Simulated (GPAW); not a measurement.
The O K edge of atom 3 in BaVO3 (Pm-3m), with 2 V at 1.99 Å (linear, site symmetry 4/mmm), was computed in 2 ways: excited-electron core hole (neutral cell) and no core hole. Program and functional: GPAW, LDA + U, Gaussian full width 0.9 eV up to 4 eV, rising linearly to 3.5 eV at 25 eV; cells of 5 and 20 atoms (the run without a hole in the smaller).

Each run is counted from its own lowest empty level or Fermi level and scaled to a mean of 1 over its first 20 eV.

```
E (eV)  run 1  run 2
  -2.0   0.00   0.00
  -1.0   0.02   0.01
   0.0   1.33   0.29
   1.0   0.23   0.05
   2.0   0.51   0.10
   3.0   1.17   0.23
   4.0   0.84   1.07
   5.0   1.03   1.11
   6.0   1.08   1.62
   7.0   1.38   1.65
   8.0   1.44   1.63
   9.0   0.70   0.90
  10.0   0.51   0.40
  11.0   0.69   0.68
  12.0   1.05   1.43
  13.0   1.44   1.74
  14.0   1.42   1.43
  15.0   1.25   1.24
  16.0   1.14   1.18
  17.0   1.00   1.04
  18.0   1.00   0.96
  19.0   0.96   0.94
  20.0   0.74   0.78
  21.0   0.49   0.56
  22.0   0.38   0.43
  23.0   0.38   0.41
  24.0   0.41   0.44
  25.0   0.41   0.46
  26.0   0.40   0.50
  27.0   0.42   0.55
  28.0   0.46   0.61
  29.0   0.53   0.70
  30.0   0.62   0.82
  31.0   0.72   0.97
  32.0   0.81   1.10
```

Which run is which?

Run 1: no core hole (area from −2 to 6 eV 5.6, main maxima 0.2 eV (1.43), 2.8 eV (1.24), 7.6 eV (1.56) and 13.4 eV (1.49)). Run 2: excited-electron core hole (neutral cell) (area from −2 to 6 eV 3.6, main maxima 0.1 eV (0.29), 4.3 eV (1.26), 6.5 eV (1.73), 7.8 eV (1.64) and 12.8 eV (1.75)). With each curve scaled to its own mean, the area from −2 to 6 eV with the hole is 3.6 against 5.6, and the centre of weight from −1 to 20 eV moves by +0.9 eV (first and strongest maxima below 20 eV: 0.2 eV (1.43), 7.6 eV (1.56) and 13.4 eV (1.49) without the hole, 0.1 eV (0.29), 6.5 eV (1.73), 7.8 eV (1.64) and 12.8 eV (1.75) with it): the near-edge weight falls against the higher-lying part.

Run times and hardware (GPAW, LDA+U, spin-polarised, BaVO3, cutoff 500 eV), all on 4 MPI ranks of Arm Neoverse V2, shared host:

| run | atoms | k-mesh | spectrum's k-mesh | empty bands | core hole | wall time |
| --- | --- | --- | --- | --- | --- | --- |
| SCF | 5 | 6×6×6 | – | – | – | 42 s |
| core-level spectrum | 5 | 9×9×9 | 5×5×5 | 46 | – | 55 s |
| core-level spectrum | 20 | 3×3×3 | 4×4×4 | 173 | XCH | 18 min |

[Banner, clock and machine lines of the logs are left out without a mark of their own.]

[Logs are printed without paths, hosts, clocks, repeated set-up lines and the standing remarks that a program may print on its own settings, such as how far it seeks lower states.]

[Hosts, paths, dates, database ids (printed as entryN), source tags and the programs' standing remarks are cut or masked in the printed files.]

[Lists of maxima count a maximum above −3 eV only where it reaches 4 % of the highest in the window and stands out from its surroundings by 2 % of it (1.5 % where it reaches 55 %); shoulders and weaker maxima are passed over, and of the rest the first, up to two pre-edge ones and the few strongest are named.]
